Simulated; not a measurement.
## MoS2: what the settings do to the optical spectrum

How far do the settings move the optical read-outs of MoS2?

Method: DFT, PBE, plane-wave PAW, default files, scalar-relativistic, independent-particle optical response without local fields.

### 1. The starting structure

The cell holds 3 atoms: 1 Mo and 2 S. Its edges and angles: a = 3.160 Å, b = 3.160 Å, c = 29.962 Å, α = 90.0°, β = 90.0°, γ = 60.0°. It derives from MoS2. One layer cut from layered MoS2. Vacuum lies along c. The height across the vacuum is the one that the program set for its solve, not the one typed.

### 2. Relaxation

Spectra hang on bond lengths, so the cell is first brought to its minimum.

This step: DFT, PBE, plane-wave PAW, default files, scalar-relativistic, relaxation.

File input.yaml:

```yaml
crystal:
  lattice:
    - [3.16, 0.0, 0.0]
    - [1.58, 2.73664028, 0.0]
    - [0.0, 0.0, 19.08115]
  atoms:
    - { symbol: Mo, position: [0.66666667, 0.66666667, 0.50016115] }
    - { symbol: S, position: [0.0, 0.0, 0.41926194] }
    - { symbol: S, position: [0.0, 0.0, 0.58073806] }
  periodic: [true, true, false]
kpoints:
  mp_grid: { grid: [8, 8, 1] }
scf:
  occupations: { method: fermi_dirac, width: 0.05 }
hamiltonian:
  xc: pbe
  pseudopotentials: { kind: paw }
output:
  forces: true
  stress: true
relax:
  f_tol: 0.02
  max_steps: 50
  cell: {}
```

Launch:

```bash
$ dft run input.yaml --threads 4 --pin off --max-ram 8192MiB --backend cpu --events-out ev --progress --plain --runs-dir out
```

Numbers of over 12 decimals in the logs are rounded to 6 here.

The program printed:

```text
[...]
cell:  # Å, volume = 263.1807 Å³
    - [3.184741, 1.8312009729304023e-18, 0]
    - [1.592370, 2.758067, 0]
    - [0, 0, 29.962300134276]
  atoms:
    - { symbol: Mo, position: [0.666667, 0.666667, 0.318453] }
    - { symbol: S, position: [-4.934324549294138e-17, -4.934324549294136e-17, 0.266297] }
    - { symbol: S, position: [-4.934324549294138e-17, -4.934324549294136e-17, 0.370610] }
[key lines of the parts left out:]
SCF converged after 8 iterations
Free energy (F): -6762.815806 eV
Fermi energy:    -5.056781 eV
P = ½ c Tr σ = -0.0056 N/m
```

Elapsed: 4.5 s, on 4 threads of Intel Xeon Platinum 8488C (Sapphire Rapids), shared host; peak memory 0.64 GiB.

With the open boundary the program solves in a cell lengthened to 30.0 Å along the normal; volumes below are of that cell.

The steps of the relaxation:

```csv
step,energy less that of the first step (eV),largest force component (eV/Å),volume (Å³)
1,0.0000,0.6409,259.11
2,-0.0215,0.1581,261.96
3,-0.0231,0.0136,263.81
4,-0.0233,0.0010,263.18
5*,-0.0234,0.0011,263.18
```

Relaxation steps marked * repeat the geometry before them on a plane-wave basis chosen anew for their cell, so energy and pressure can jump there.

Forces are held to the 6 operations that the run works with; a distortion that breaks them can't arise in this run.

| cell as run | before | after | change |
| --- | --- | --- | --- |
| a (Å) | 3.160 | 3.185 | +0.8 % |
| b (Å) | 3.160 | 3.185 | +0.8 % |

The atoms that moved most (Å, along periodic axes as changes of fractional coordinates times the final cell, across vacuum about the mean position):

```
atom     dx     dy      dz  length
  S3  0.000  0.000   0.023   0.023
  S2  0.000  0.000  -0.021   0.021
```

Final coordinates:

```
Mo S
1.0
     3.18474    0.00000    0.00000
     1.59237    2.75807    0.00000
     0.00000    0.00000   29.96230
Mo S
1 2
Direct
  0.66667 0.66667 0.31845
  0.00000 0.00000 0.26630
  0.00000 0.00000 0.37061
```

The relaxation ends with a largest force component of 0.0011 eV/Å.

### 3. Spectrum

With the density converged, the vertical transitions are summed over the zone.

This step: DFT, PBE, plane-wave PAW, default files, scalar-relativistic, independent-particle optical response without local fields.

File input.yaml:

```yaml
crystal:
  lattice:
    - [3.1847409904, 0.0, 0.0]
    - [1.5923704952, 2.7580666022, 0.0]
    - [0.0, 0.0, 18.13]
  atoms:
    - { symbol: Mo, position: [0.6666666667, 0.6666666667, 0.4999990922] }
    - { symbol: S, position: [0.0, 0.0, 0.4138043917] }
    - { symbol: S, position: [0.0, 0.0, 0.5861956083] }
kpoints:
  mp_grid: { grid: [8, 8, 1] }
scf:
  occupations: { method: fixed }
hamiltonian:
  xc: pbe
  pseudopotentials: { kind: paw }
output:
  optics:
    e_range: [0, 15]
    de: 0.05
    sigma: 0.2
    nscf_kmesh: { grid: [21, 21, 1] }
    bands: { spectra_wanted_up_to: 15 }
```

The program printed:

```text
[...]
Crystal: 3 atoms, lattice volume = 159.249 Å³
Basis set: ecut = 420 eV, 3121 PW (Γ)
Bands: 17, of which v1, the nominal top of the filled ones, is band 13 counted from 1 (12 counted from 0)
[...]
k-points: 10 of 64 (time reversal used)
[...]
SCF 1 converged in 9 iterations: F = -6762.815967 eV  dr2 = 5.32e-12
[...]
SCF converged after 9 iterations
Free energy (F): -6762.815967 eV
[...]
Fermi energy:    -0.497374 eV
[...]
(head of the table of spectra)
# eps_inf(xx yy zz) = 6.092142 6.092142 3.511496
# eps_inf_bands = all
# eps_inf_summed_bands(xx yy zz) = 6.072447 6.072447 3.493103
# eps_inf_completed(xx yy zz) = 6.092142 6.092142 3.511496
# k_sum = mesh_cells
# eps2_relative_error = 0.0062
# eps_inf_relative_error = 0.0038
# f_sum_n_eff(xx yy zz) = 19.780698 19.780698 19.950699 of n_electrons = 26.000000
# f_sum_n_eff_momentum_only(xx yy zz) = 21.394709 21.394709 21.512378
# n_bands = 49
# n_bands_set_by = photon_energy
# valid_up_to_ev = 20.196427
# evaluated_top_ev = 87.050000
# all_electron_strengths = true
# band_completion = completed
# lanczos_steps = 8
# wanted_up_to_ev = 15.000000
# change_inside_cells = 0.0003 (estimated)
```

Elapsed: 14 s, on 4 threads; peak memory 1 GiB; 55 s of CPU time.

This step gave:

- static polarisability along x: 7.347 Å
- onset (0.5 % absorbance, or the direct gap if higher): 1.675 eV
- strongest absorbance peak: 2.831 eV
- peak absorbance: 25.59 %
- least direct gap on the mesh: 1.675 eV
- bands summed: 49
- spectra valid up to: 20.20 eV
- program's estimate of the k-sum error in Im epsilon: 0.62 %
- electrons in the f-sum: 19.78

The absorbance of the free sheet, E ∥ x or y has structure finer than the step of the table below, so its rows give means over 0.5 eV, whole bins alone (the curve runs from 0 to 15 eV). Peaks (eV: height): 2.85: 25.5, 4.35: 17.6, 10.75: 17.6.

Table of absorbance of the free sheet, E ∥ x or y by photon energy; means over each step:

| photon energy (eV) | absorbance of the free sheet, E ∥ x or y (%) |
| --- | --- |
| 1.0 | 4.7e-4 |
| 1.5 | 0.919 |
| 2.0 | 4.44 |
| 2.5 | 13.7 |
| 3.0 | 20.1 |
| 3.5 | 14.7 |
| 4.0 | 15.3 |
| 4.5 | 16.5 |
| 5.0 | 15.2 |
| 5.5 | 13.0 |
| 6.0 | 14.7 |
| 6.5 | 11.4 |
| 7.0 | 8.92 |
| 7.5 | 8.58 |
| 8.0 | 5.05 |
| 8.5 | 4.62 |
| 9.0 | 8.01 |
| 9.5 | 9.25 |
| 10.0 | 11.8 |
| 10.5 | 16.9 |
| 11.0 | 16.0 |
| 11.5 | 12.5 |
| 12.0 | 12.7 |
| 12.5 | 11.1 |
| 13.0 | 10.2 |
| 13.5 | 9.84 |
| 14.0 | 8.94 |
| 14.5 | 7.73 |

### 4. Sum at the mesh points, 20×20×1

How good is the plain sum over mesh points?

Edit input.yaml of step 3 so:

```diff
@@ -21,3 +21,4 @@
     sigma: 0.2
-    nscf_kmesh: { grid: [21, 21, 1] }
+    nscf_kmesh: { grid: [20, 20, 1] }
+    kdotp_interpolation: "off"
     bands: { spectra_wanted_up_to: 15 }
```

The program printed:

```text
[...]
Crystal: 3 atoms, lattice volume = 159.249 Å³
Basis set: ecut = 420 eV, 3121 PW (Γ)
Bands: 17, of which v1, the nominal top of the filled ones, is band 13 counted from 1 (12 counted from 0)
[...]
k-points: 10 of 64 (time reversal used)
[...]
SCF 1 converged in 9 iterations: F = -6762.815967 eV  dr2 = 5.32e-12
[...]
SCF converged after 9 iterations
Free energy (F): -6762.815967 eV
[...]
Fermi energy:    -0.497374 eV
[...]
(head of the table of spectra)
# eps_inf(xx yy zz) = 6.092164 6.092164 3.511504
# eps_inf_bands = all
# eps_inf_summed_bands(xx yy zz) = 6.072467 6.072467 3.493114
# eps_inf_completed(xx yy zz) = 6.092164 6.092164 3.511504
# k_sum = mesh_points (output.optics.kdotp_interpolation: off)
# eps_inf_relative_error = 0.0022
# f_sum_n_eff(xx yy zz) = 19.780864 19.780864 19.950470 of n_electrons = 26.000000
# f_sum_n_eff_momentum_only(xx yy zz) = 21.394438 21.394438 21.512026
# n_bands = 49
# n_bands_set_by = photon_energy
# valid_up_to_ev = 20.229343
# evaluated_top_ev = 86.750000
# all_electron_strengths = true
# band_completion = completed
# lanczos_steps = 8
# wanted_up_to_ev = 15.000000
```

Run time: 8.4 s. Hardware: 4 threads; peak memory 0.76 GiB; 31 s of CPU time.

This step gave:

- least direct gap on the mesh: 1.736 eV
- spectra valid up to: 20.23 eV

The sum runs over mesh points 0.11 Å⁻¹ apart with no interpolation, so peaks are partly noise of the mesh and static values carry its error.

The absorbance of the free sheet has structure finer than the step of the table below, so its rows give means over 0.5 eV, whole bins alone (the curve runs from 0 to 15 eV). Peaks (eV: height): base run 2.85: 25.5, 4.35: 17.6, 10.75: 17.6; sum at the mesh points, 20×20×1 2.85: 25.6, 4.35: 18.6, 6.20: 14.9, 10.75: 18.2.

The runs together. Table of absorbance of the free sheet by photon energy; means over each step:

| photon energy (eV) | base run (%) | sum at the mesh points, 20×20×1 (%) |
| --- | --- | --- |
| 1.0 | 4.7e-4 | 3.5e-4 |
| 1.5 | 0.919 | 0.891 |
| 2.0 | 4.44 | 4.43 |
| 2.5 | 13.7 | 13.7 |
| 3.0 | 20.1 | 20.0 |
| 3.5 | 14.7 | 14.6 |
| 4.0 | 15.3 | 15.3 |
| 4.5 | 16.5 | 16.6 |
| 5.0 | 15.2 | 15.4 |
| 5.5 | 13.0 | 12.9 |
| 6.0 | 14.7 | 14.6 |
| 6.5 | 11.4 | 11.4 |
| 7.0 | 8.92 | 8.89 |
| 7.5 | 8.58 | 8.56 |
| 8.0 | 5.05 | 5.14 |
| 8.5 | 4.62 | 4.58 |
| 9.0 | 8.01 | 7.98 |
| 9.5 | 9.25 | 9.34 |
| 10.0 | 11.8 | 11.8 |
| 10.5 | 16.9 | 16.9 |
| 11.0 | 16.0 | 15.9 |
| 11.5 | 12.5 | 12.6 |
| 12.0 | 12.7 | 12.6 |
| 12.5 | 11.1 | 11.2 |
| 13.0 | 10.2 | 10.1 |
| 13.5 | 9.84 | 9.94 |
| 14.0 | 8.94 | 8.89 |
| 14.5 | 7.73 | 7.70 |

The static polarisability stays at 7.35 Å and the least direct gap goes from 1.67 to 1.74 eV, in 59 % of the base run's time.

### 5. Norm-conserving files

Norm-conserving potentials need a higher cutoff and treat the core region otherwise than PAW, so they check the potentials.

This step: DFT, PBE, plane waves, norm-conserving files, scalar-relativistic, independent-particle optical response without local fields.

Edit input.yaml of step 4 so:

```diff
@@ -15,3 +15,3 @@
   xc: pbe
-  pseudopotentials: { kind: paw }
+  pseudopotentials: { kind: nc }
 output:
@@ -21,4 +21,3 @@
     sigma: 0.2
-    nscf_kmesh: { grid: [20, 20, 1] }
-    kdotp_interpolation: "off"
+    nscf_kmesh: { grid: [21, 21, 1] }
     bands: { spectra_wanted_up_to: 15 }
```

The program printed:

```text
[...]
Crystal: 3 atoms, lattice volume = 159.249 Å³
Basis set: ecut = 1088.45545 eV, 13063 PW (Γ)
Bands: 17, of which v1, the nominal top of the filled ones, is band 13 counted from 1 (12 counted from 0)
[...]
k-points: 10 of 64 (time reversal used)
[...]
SCF 1 converged in 9 iterations: F = -2513.362903 eV  dr2 = 9.75e-8
[...]
SCF converged after 9 iterations
Free energy (F): -2513.362903 eV
[...]
Fermi energy:    -0.461004 eV
[...]
(head of the table of spectra)
# eps_inf(xx yy zz) = 6.096496 6.096496 3.514631
# eps_inf_bands = all
# eps_inf_summed_bands(xx yy zz) = 6.077346 6.077346 3.496809
# eps_inf_completed(xx yy zz) = 6.096496 6.096496 3.514631
# k_sum = mesh_cells
# eps2_relative_error = 0.0062
# eps_inf_relative_error = 0.0038
# f_sum_n_eff(xx yy zz) = 19.974152 19.974152 20.128570 of n_electrons = 26.000000
# f_sum_n_eff_momentum_only(xx yy zz) = 23.792841 23.792841 23.968035
# n_bands = 49
# n_bands_set_by = photon_energy
# valid_up_to_ev = 20.220014
# evaluated_top_ev = 87.050000
# band_completion = completed
# lanczos_steps = 13
# wanted_up_to_ev = 15.000000
# change_inside_cells = 0.0003 (estimated)
```

Run time: 53 s. Hardware: 4 threads; peak memory 2 GiB; 3.4 min of CPU time.

This step gave:

| Property | Result |
| --- | --- |
| static polarisability along x | 7.353 Å |
| onset (0.5 % absorbance, or the direct gap if higher) | 1.676 eV |
| strongest absorbance peak | 2.832 eV |
| peak absorbance | 25.65 % |
| least direct gap on the mesh | 1.676 eV |
| spectra valid up to | 20.22 eV |
| electrons in the f-sum | 19.97 |

The absorbance of the free sheet has structure finer than the step of the table below, so its rows give means over 0.5 eV, whole bins alone (the curve runs from 0 to 15 eV). Peaks (eV: height): base run 2.85: 25.5, 4.35: 17.6, 10.75: 17.6; norm-conserving files 2.85: 25.6, 4.35: 17.6, 10.75: 17.7.

The runs together. Table of absorbance of the free sheet by photon energy; means over each step:

```
photon energy (eV)  base run (%)  norm-conserving files (%)
               1.0        4.7e-4                     4.5e-4
               1.5         0.919                      0.911
               2.0          4.44                       4.43
               2.5          13.7                       13.7
               3.0          20.1                       20.1
               3.5          14.7                       14.7
               4.0          15.3                       15.3
               4.5          16.5                       16.5
               5.0          15.2                       15.2
               5.5          13.0                       13.0
               6.0          14.7                       14.7
               6.5          11.4                       11.4
               7.0          8.92                       8.94
               7.5          8.58                       8.58
               8.0          5.05                       5.08
               8.5          4.62                       4.59
               9.0          8.01                       7.99
               9.5          9.25                       9.21
              10.0          11.8                       11.8
              10.5          16.9                       16.9
              11.0          16.0                       16.1
              11.5          12.5                       12.6
              12.0          12.7                       12.7
              12.5          11.1                       11.2
              13.0          10.2                       10.3
              13.5          9.84                       9.93
              14.0          8.94                       9.10
              14.5          7.73                       7.83
```

The static polarisability stays at 7.35 Å, the least direct gap hardly moves (1.675 to 1.676 eV), the onset hardly moves (1.675 to 1.676 eV) and the strongest peak stays at 2.83 eV, at 3.7 times the base run's time.

### 6. Cost and result

Times are for 4 threads of Intel Xeon Platinum 8488C (Sapphire Rapids), shared host. The runs compared:

```
no.                                                run  least direct gap on the mesh (eV)  static polarisability along x (Å)   time  memory (GiB)
  1                                           spectrum                              1.675                              7.347   14 s           1.0
  2  sum at the mesh points, 20×20×1 (k not converged)                              1.736                              7.347  8.4 s          0.76
  3                              norm-conserving files                              1.676                              7.353   53 s           2.0
```

### 7. Summary of results

```yaml
static_polarisability_along_x: 7.35 Å
onset_0p5_absorbance_or_the_direct_gap_if_higher: 1.67 eV
strongest_absorbance_peak: 2.83 eV
peak_absorbance: 25.6 %
```

**Reading.** The static polarisability changes by under 1 % in “norm-conserving files” and “sum at the mesh points, 20×20×1”. Lines 0.2 eV wide carry a tail of absorption under the direct gap, past the threshold already at 1.50 eV. Across the runs of step 6 the least direct gap on the mesh runs from 1.67 eV (spectrum) to 1.74 eV (sum at the mesh points, 20×20×1 (k not converged)), while the wall time spans a factor of 6.3. Excitons and phonon-assisted transitions are missing, and so are local fields; PBE gaps are as a rule too small, which pulls the onset down and the polarisability up. In the base run ε includes the program's bounded estimate of what the bands above those summed add. In the base run the cell is 18.1 Å high, and the in-plane polarisability is (ε − 1) times that height over 4π; a run in another cell uses its own height.

[Logs are printed without paths, hosts, clocks, repeated set-up lines and the standing remarks that a program may print on its own settings, such as how far it seeks lower states.]

[Hosts, paths, dates, database ids (printed as entryN), source tags and the programs' standing remarks are cut or masked in the printed files.]
